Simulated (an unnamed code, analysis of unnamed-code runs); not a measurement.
## A hop of O in GeP2O7 (P-1), charge 0

How high is the barrier when O changes place in GeP2O7 (P-1)? The case: V_O hop (2.5 Å), charge 0, in a cell of 40 host atoms with 1 O taken out.

Method: plane-wave PAW DFT, PBEsol; nudged elastic band between two relaxed defect structures, in the unnamed code.

Report form: the programs' logs are mostly left out.

## 1. The structure

The cell holds 39 atoms: 4 Ge, 8 P and 27 O. Its edges and angles: a = 7.146 Å, b = 9.188 Å, c = 7.790 Å, α = 89.8°, β = 93.4°, γ = 68.7°. It derives from GeP2O7 (space group P-1). Nearest the centre at fractional (0.195, 0.657, 0.352): P9 at 0.93 Å, O30 at 1.25 Å, O13 at 2.14 Å, O38 at 2.21 Å, O19 at 2.51 Å, Ge1 at 2.64 Å, O22 at 2.71 Å, P6 at 2.82 Å.

The cell's shortest repeat is 7.1 Å.

## 2. Relaxation of the start point, charge 0

The ends come first: from an unrelaxed start the top is counted from too high an energy, and the barrier comes out too low. Small random displacements break the symmetry of the ideal sites, so that the defect can distort if it gains by it.

q0.start/input.yaml

```yaml
crystal:
  lattice:
    - [2.89999916, 6.53141013, -0.00181959]
    - [-6.46768047, 6.52599555, -0.00755786]
    - [-0.38725119, -0.32745987, 7.77378942]
  atoms:
    - { symbol: Ge, position: [0.0, 0.5, 0.5] }
    - { symbol: Ge, position: [0.5, 0.0, 0.5] }
    - { symbol: Ge, position: [0.0, 0.0, 0.0] }
    - { symbol: Ge, position: [0.5, 0.5, 0.0] }
    - { symbol: P, position: [0.07080747, 0.18308716, 0.31068651] }
    - { symbol: P, position: [0.57080747, 0.68308716, 0.31068651] }
    - { symbol: P, position: [0.42919253, 0.31691284, 0.68931349] }
    - { symbol: P, position: [0.92919253, 0.81691284, 0.68931349] }
[... 27 atom lines left out ...]
    - { symbol: O, position: [0.26012336, 0.9080843, 0.92051837] }
    - { symbol: O, position: [0.76012336, 0.4080843, 0.92051837] }
    - { symbol: O, position: [0.23987664, 0.5919157, 0.07948163] }
    - { symbol: O, position: [0.73987664, 0.0919157, 0.07948163] }
basis:
  ecutwfc: 420
  xc_grid: 2
hamiltonian:
  xc: pbesol
kpoints:
  mp_grid: { grid: [1, 1, 1] }
scf:
  occupations: { method: fixed }
  max_iter: 100
output:
  forces: true
relax:
  f_tol: 0.02
  max_steps: 70
  random_displacement: { amplitude: 0.03, seed: 1057 }
```

Run with:

```console
$ dft run input.yaml --threads 4 --pin off --max-ram 7536MiB --backend cpu --events-out ev --progress --plain --runs-dir out
```

It took 12 s on 4 threads of Arm Neoverse V2, shared host; peak memory 0.55 GiB; 42 s of CPU time.

Step by step:

| step | energy less that of the first step (eV) | largest force component (eV/Å) |
| --- | --- | --- |
| 1 | 0.0000 | 2.9840 |
| 2 | -0.9074 | 1.8399 |
| 3 | -1.1900 | 0.4469 |
| 4 | -1.1684 | 0.4730 |
| 5 | -1.2490 | 0.2213 |
| 6 | -1.2609 | 0.1260 |
| 7 | -1.2649 | 0.0265 |
| 8 | -1.2651 | 0.0134 |

Relaxation step 4 was tried and not accepted.

The atoms that moved most (Å, from the sites as typed, ahead of the random displacement, the mean shift of all atoms taken out):

| atom | dx | dy | dz | length |
| --- | --- | --- | --- | --- |
| O30 | 0.072 | 0.214 | 0.132 | 0.261 |
| P9 | 0.114 | 0.192 | 0.068 | 0.233 |
| O27 | -0.118 | -0.185 | -0.014 | 0.220 |
| P6 | -0.087 | -0.164 | -0.041 | 0.190 |
| O13 | 0.105 | 0.157 | 0.013 | 0.189 |
| O17 | -0.094 | 0.041 | 0.070 | 0.125 |
| O18 | -0.106 | -0.047 | -0.033 | 0.121 |
| O26 | -0.089 | -0.043 | -0.021 | 0.101 |

Final coordinates:

```xyz
39
Lattice="2.9000 6.5314 -0.0018 -6.4677 6.5260 -0.0076 -0.3873 -0.3275 7.7738" Properties=species:S:1:pos:R:3 pbc="T T T"
Ge   -3.4631    3.1016    3.8695
Ge    1.2497    3.0769    3.8793
Ge    0.0194    0.0329    0.0112
Ge   -1.7730    6.5184   -0.0194
P    -1.1398    1.5619    2.4316
P    -2.9716    7.9220    2.3677
P    -1.0506    4.6290    5.3566
P    -2.8596   11.1749    5.3260
P    -3.9532    5.7369    1.9055
P     0.6525    5.5419    1.8453
P    -4.5830    7.1741    5.9063
P     0.0907    7.1858    5.9172
O    -5.3628    6.2035    1.5108
O    -0.7263    6.0769    1.4849
O    -3.2136    6.6093    6.2533
O     1.4797    6.6835    6.2855
O    -0.0690    1.8222    3.4852
O    -1.8646    8.2630    3.3768
O    -2.1595    4.3771    4.3450
O    -3.9579   10.9179    4.2938
O     1.2897    6.6149    2.8466
O    -5.2410    6.1092    4.8986
O    -0.5564    6.0997    4.9370
O     0.1519    3.6954    5.2658
O    -1.6922   10.1886    5.2464
O    -2.3549    2.4939    2.4948
O    -4.1674    8.8805    2.4968
O    -4.3970    8.4599    5.1237
O     0.2322    8.4645    5.1146
O    -4.1495    4.4808    2.7772
O     0.4846    4.2392    2.6054
O    -1.4822    4.6978    6.8251
O    -3.2799   11.2695    6.7968
O    -0.6804    1.5109    0.9715
O    -2.4784    8.0004    0.9050
O    -5.5097    7.3614    7.1051
O    -0.8317    7.3416    7.1256
O    -3.0868    5.3954    0.6754
O     1.6016    5.4021    0.6529
```

Neighbours of O30 at the end:

| atom | distance (Å) |
| --- | --- |
| P9 | 1.541 |
| Ge1 | 1.888 |
| O13 | 2.458 |
| O38 | 2.527 |
| O19 | 2.535 |
| O25 | 2.642 |
| O26 | 2.692 |
| O18 | 2.881 |
| O22 | 2.889 |

Among the atoms that came to bonding distance: P6–P9 2.44 Å (from 2.86).

Numbers from this step:

```yaml
free_energy: -38086.9307 eV
largest_move_from_the_ideal_geometry_of_this_structure_a_common_shift_of_the_far_atoms_taken_out: 0.2645 Å
```

The relaxation gained 1.265 eV and ended with a largest force component of 0.013 eV/Å.

## 3. Relaxation of the end point, charge 0

The end point is relaxed in the same cell and settings, so that the two energies compare.

q0.end/input.yaml

```yaml
crystal:
  lattice:
    - [2.89999916, 6.53141013, -0.00181959]
    - [-6.46768047, 6.52599555, -0.00755786]
    - [-0.38725119, -0.32745987, 7.77378942]
  atoms:
    - { symbol: Ge, position: [0.0, 0.5, 0.5] }
    - { symbol: Ge, position: [0.5, 0.0, 0.5] }
[... 3 atom lines left out ...]
    - { symbol: P, position: [0.57080747, 0.68308716, 0.31068651] }
[... 1 atom line left out ...]
    - { symbol: P, position: [0.92919253, 0.81691284, 0.68931349] }
    - { symbol: P, position: [0.17035596, 0.6907702, 0.23712347] }
[... 3 atom lines left out ...]
    - { symbol: O, position: [0.0706843, 0.86517352, 0.19358767] }
    - { symbol: O, position: [0.5706843, 0.36517352, 0.19358767] }
[... 4 atom lines left out ...]
    - { symbol: O, position: [0.27562551, 0.42987159, 0.56058286] }
[... 2 atom lines left out ...]
    - { symbol: O, position: [0.13553478, 0.83188212, 0.63589949] }
[... 2 atom lines left out ...]
    - { symbol: O, position: [0.9488472, 0.6464512, 0.67606488] }
    - { symbol: O, position: [0.0511528, 0.3535488, 0.32393512] }
[... 3 atom lines left out ...]
    - { symbol: O, position: [0.364103, 0.669119, 0.362452] }
[... 7 atom lines left out ...]
    - { symbol: O, position: [0.23987664, 0.5919157, 0.07948163] }
    - { symbol: O, position: [0.73987664, 0.0919157, 0.07948163] }
basis:
  ecutwfc: 420
  xc_grid: 2
hamiltonian:
  xc: pbesol
kpoints:
  mp_grid: { grid: [1, 1, 1] }
scf:
  occupations: { method: fixed }
  max_iter: 100
output:
  forces: true
relax:
  f_tol: 0.02
  max_steps: 70
  random_displacement: { amplitude: 0.03, seed: 1057 }
```

Run time: 12 s. Hardware: 4 threads; peak memory 0.54 GiB.

Relaxation path:

| step | energy less that of the first step (eV) | largest force component (eV/Å) |
| --- | --- | --- |
| 1 | 0.0000 | 2.8115 |
| 2 | -0.5443 | 1.8642 |
| 3 | -0.9225 | 0.5694 |
| 4 | -0.9927 | 0.2264 |
| 5 | -1.0096 | 0.0980 |
| 6 | -1.0115 | 0.0650 |
| 7 | -1.0128 | 0.0269 |
| 8 | -1.0130 | 0.0115 |

The atoms that moved most (Å, from the sites as typed, ahead of the random displacement, the mean shift of all atoms taken out):

| atom | dx | dy | dz | length |
| --- | --- | --- | --- | --- |
| P9 | 0.108 | -0.207 | 0.119 | 0.262 |
| O13 | 0.091 | -0.241 | 0.018 | 0.258 |
| O18 | -0.078 | 0.203 | -0.113 | 0.245 |
| O38 | 0.120 | -0.138 | 0.088 | 0.203 |
| O27 | -0.148 | -0.128 | -0.025 | 0.197 |
| O25 | 0.065 | 0.162 | -0.082 | 0.193 |
| O17 | -0.095 | 0.044 | 0.144 | 0.178 |
| O34 | 0.132 | -0.046 | 0.106 | 0.176 |

Neighbours of O30 at the end:

| atom | distance (Å) |
| --- | --- |
| P6 | 1.603 |
| P9 | 1.675 |
| O18 | 2.475 |
| O35 | 2.541 |
| O27 | 2.558 |
| O38 | 2.563 |
| O13 | 2.592 |
| O19 | 2.828 |
| O22 | 2.880 |

Read from the output:

```yaml
free_energy: -38087.1005 eV
largest_move_from_the_ideal_geometry_of_this_structure_a_common_shift_of_the_far_atoms_taken_out: 0.2802 Å
```

The relaxation gained 1.013 eV and ended with a largest force component of 0.011 eV/Å. The end lies 0.170 eV below the start.

## 4. Nudged elastic band, charge 0

7 movable images are laid between the ends on straight lines. Each image feels the true force across the path and a spring force along it. The highest image is set to climb to the top of the path.

This step: plane-wave PAW DFT, PBEsol; nudged elastic band between two relaxed defect structures.

q0.neb/input.yaml

```yaml
crystal:
  lattice:
    - [2.89999916, 6.53141013, -0.00181959]
    - [-6.46768047, 6.52599555, -0.00755786]
    - [-0.38725119, -0.32745987, 7.77378942]
  atoms:
    - { symbol: Ge, position: [-0.00368386, 0.5039605, 0.49825008] }
    - { symbol: Ge, position: [0.49657448, -0.00045589, 0.49913258] }
    - { symbol: Ge, position: [0.00565025, -0.0005476, 0.00144108] }
    - { symbol: Ge, position: [0.49992944, 0.49840079, -0.00189195] }
    - { symbol: P, position: [0.06731113, 0.18767114, 0.31299816] }
    - { symbol: P, position: [0.54378826, 0.68500105, 0.30537014] }
    - { symbol: P, position: [0.42971953, 0.31383471, 0.68946951] }
    - { symbol: P, position: [0.92859627, 0.81742583, 0.68613336] }
    - { symbol: P, position: [0.20349905, 0.6877485, 0.24583411] }
    - { symbol: P, position: [0.67364789, 0.18693177, 0.23771079] }
    - { symbol: P, position: [0.3273676, 0.80983751, 0.76063714] }
    - { symbol: P, position: [0.8273111, 0.3113232, 0.76167533] }
    - { symbol: O, position: [0.09860321, 0.8616876, 0.19520862] }
    - { symbol: O, position: [0.57959325, 0.3607169, 0.1914948] }
    - { symbol: O, position: [0.41712649, 0.63569091, 0.80512318] }
    - { symbol: O, position: [0.92598175, 0.13797185, 0.80890734] }
    - { symbol: O, position: [0.21937196, 0.08217657, 0.44846364] }
    - { symbol: O, position: [0.70779615, 0.57961293, 0.43511616] }
    - { symbol: O, position: [0.27489766, 0.42366281, 0.55940153] }
    - { symbol: O, position: [0.77417558, 0.92593472, 0.55342213] }
    - { symbol: O, position: [0.86485997, 0.16644174, 0.36654431] }
    - { symbol: O, position: [0.13472563, 0.8329629, 0.63098933] }
    - { symbol: O, position: [0.63385753, 0.332189, 0.63556007] }
    - { symbol: O, position: [0.45840055, 0.14147434, 0.67762001] }
    - { symbol: O, position: [0.9480739, 0.64627432, 0.67573956] }
    - { symbol: O, position: [0.03685183, 0.36138191, 0.32128451] }
    - { symbol: O, position: [0.51882339, 0.85769293, 0.32213803] }
    - { symbol: O, position: [0.47552599, 0.85353356, 0.66003649] }
    - { symbol: O, position: [0.96977742, 0.35949721, 0.65850167] }
    - { symbol: O, position: [0.05824737, 0.64626511, 0.35789264] }
    - { symbol: O, position: [0.52540514, 0.14056959, 0.33541735] }
    - { symbol: O, position: [0.40530198, 0.35829983, 0.87841216] }
    - { symbol: O, position: [0.90814034, 0.86190036, 0.8753703] }
    - { symbol: O, position: [0.09666994, 0.14104763, 0.12513438] }
    - { symbol: O, position: [0.59040874, 0.64091152, 0.1171838] }
    - { symbol: O, position: [0.26002407, 0.91368426, 0.91492561] }
    - { symbol: O, position: [0.75718066, 0.41319048, 0.91719486] }
    - { symbol: O, position: [0.24779991, 0.58314049, 0.0875039] }
    - { symbol: O, position: [0.74846663, 0.08292775, 0.08423698] }
basis:
  ecutwfc: 420
  xc_grid: 2
hamiltonian:
  xc: pbesol
kpoints:
  mp_grid: { grid: [1, 1, 1] }
scf:
  occupations: { method: fixed }
  max_iter: 100
output:
  forces: true
neb:
  images: 7
  f_tol: 0.05
  climbing: true
  initial_path: linear
  max_iterations: 45
  order_check: false
  final_atoms:
    - { symbol: Ge, position: [0.00970682, 0.50193177, 0.48825285] }
    - { symbol: Ge, position: [0.49695238, 0.00061428, 0.49841268] }
[... 3 atom lines left out ...]
    - { symbol: P, position: [0.55690329, 0.68890836, 0.3044688] }
[... 1 atom line left out ...]
    - { symbol: P, position: [0.93136894, 0.82120622, 0.67830601] }
    - { symbol: P, position: [0.15972528, 0.66855402, 0.25020723] }
[... 3 atom lines left out ...]
    - { symbol: O, position: [0.05368536, 0.84350442, 0.19364853] }
    - { symbol: O, position: [0.58416772, 0.36264796, 0.18937551] }
[... 4 atom lines left out ...]
    - { symbol: O, position: [0.28440515, 0.4192444, 0.54845299] }
[... 2 atom lines left out ...]
    - { symbol: O, position: [0.13235356, 0.84665421, 0.63002933] }
[... 2 atom lines left out ...]
    - { symbol: O, position: [0.97076061, 0.64696502, 0.66329721] }
    - { symbol: O, position: [0.04473878, 0.35488039, 0.31257123] }
[... 3 atom lines left out ...]
    - { symbol: O, position: [0.36778146, 0.65530266, 0.37029529] }
[... 7 atom lines left out ...]
    - { symbol: O, position: [0.23750818, 0.57175374, 0.08855283] }
    - { symbol: O, position: [0.74173162, 0.08619059, 0.08165342] }
```

Run time: 4.3 min. Hardware: 4 threads; peak memory 1.6 GiB; 14 min of CPU time.

The path, image by image:

| image | path (Å) | energy (eV) | O30: x, y, z (Å) |
| --- | --- | --- | --- |
| 0 | 0.000 | 0.0000 | -4.150, 4.481, 2.777 |
| 1 | 0.396 | 0.0533 | -4.053, 4.546, 2.819 |
| 2 | 0.793 | 0.2717 | -3.906, 4.678, 2.902 |
| 3 | 1.190 | 0.8901 | -3.757, 4.854, 2.978 |
| 4 | 1.587 | 2.1640 | -3.653, 5.079, 2.998 |
| 5 | 1.984 | 2.9705 | -3.588, 5.351, 2.962 |
| 6 | 2.581 | 1.8365 | -3.458, 5.885, 2.898 |
| 7 | 3.178 | 0.0365 | -3.345, 6.366, 2.847 |
| 8 | 3.774 | -0.1698 | -3.315, 6.557, 2.873 |

Read from the output:

* free energy: -38083.9603 eV
* barrier forward: 2.970 eV
* barrier backward: 3.140 eV
* end less start: -0.1698 eV
* hop length: 2.240 Å

Track of the atom that was set to move:

| image | x (Å) | y (Å) | z (Å) | nearest neighbour | distance (Å) |
| --- | --- | --- | --- | --- | --- |
| 0 | -4.15 | 4.481 | 2.777 | P | 1.541 |
| 1 | -4.053 | 4.546 | 2.819 | P | 1.531 |
| 2 | -3.906 | 4.678 | 2.902 | P | 1.515 |
| 3 | -3.757 | 4.854 | 2.978 | P | 1.502 |
| 4 | -3.653 | 5.079 | 2.998 | P | 1.483 |
| 5 | -3.588 | 5.351 | 2.962 | P | 1.496 |
| 6 | -3.458 | 5.885 | 2.898 | P | 1.567 |
| 7 | -3.345 | 6.366 | 2.847 | P | 1.632 |
| 8 | -3.315 | 6.557 | 2.873 | P | 1.603 |

The band met its tolerance of 0.05 eV/Å after 23 iterations, with image 5 on top (the start counts as 0). O30, which moves farthest between the ends, has 1 P at 1.54 Å nearest at the start and 1 P at 1.50 Å at the top.

## 5. Single point at the start point, HSE06

A whole band with exact exchange would cost too much, so three single points on the path found stand in. The start is shown; top and end are run alike.

This step: plane-wave PAW DFT, HSE06; single point of a defect supercell on a structure of the PBEsol path.

q0.start.hse06/input.yaml

```yaml
crystal:
  lattice:
    - [2.89999916, 6.53141013, -0.00181959]
    - [-6.46768047, 6.52599555, -0.00755786]
    - [-0.38725119, -0.32745987, 7.77378942]
  atoms:
    - { symbol: Ge, position: [-0.00368386, 0.5039605, 0.49825008] }
    - { symbol: Ge, position: [0.49657448, -0.00045589, 0.49913258] }
[... 3 atom lines left out ...]
    - { symbol: P, position: [0.54378826, 0.68500105, 0.30537014] }
[... 1 atom line left out ...]
    - { symbol: P, position: [0.92859627, 0.81742583, 0.68613336] }
    - { symbol: P, position: [0.20349905, 0.6877485, 0.24583411] }
[... 3 atom lines left out ...]
    - { symbol: O, position: [0.09860321, 0.8616876, 0.19520862] }
    - { symbol: O, position: [0.57959325, 0.3607169, 0.1914948] }
[... 4 atom lines left out ...]
    - { symbol: O, position: [0.27489766, 0.42366281, 0.55940153] }
[... 2 atom lines left out ...]
    - { symbol: O, position: [0.13472563, 0.8329629, 0.63098933] }
[... 2 atom lines left out ...]
    - { symbol: O, position: [0.9480739, 0.64627432, 0.67573956] }
    - { symbol: O, position: [0.03685183, 0.36138191, 0.32128451] }
[... 3 atom lines left out ...]
    - { symbol: O, position: [0.05824737, 0.64626511, 0.35789264] }
[... 7 atom lines left out ...]
    - { symbol: O, position: [0.24779991, 0.58314049, 0.0875039] }
    - { symbol: O, position: [0.74846663, 0.08292775, 0.08423698] }
basis:
  ecutwfc: 420
  xc_grid: 2
hamiltonian:
  xc: hse06
kpoints:
  mp_grid: { grid: [1, 1, 1] }
scf:
  occupations: { method: fixed }
  max_iter: 100
output:
  forces: true
  eigenvalues: true
checkpoint:
  write: "../q0.start.hse06.run"
  compress: false
  write_wavefunctions: false
  write_every: 100000
```

It took 25 s on 4 threads; peak memory 0.98 GiB.

Read from the output:

* free energy: -38558.1302 eV

## 6. Barrier from single points, HSE06

Analysis of the runs above: barrier from HSE06 single points on the PBEsol path.

It gives:

```yaml
barrier_forward: 3.560 eV
barrier_backward: 3.732 eV
end_less_start: -0.1719 eV
```

This gives 3.560 eV against the band's 2.970 eV.

(Continued in part 2 of 2.)

[Logs are printed without paths, hosts, clocks, repeated set-up lines and the standing remarks that a program may print on its own settings, such as how far it seeks lower states.]

[Hosts, paths, dates, database ids (printed as entryN), source tags and the programs' standing remarks are cut or masked in the printed files.]
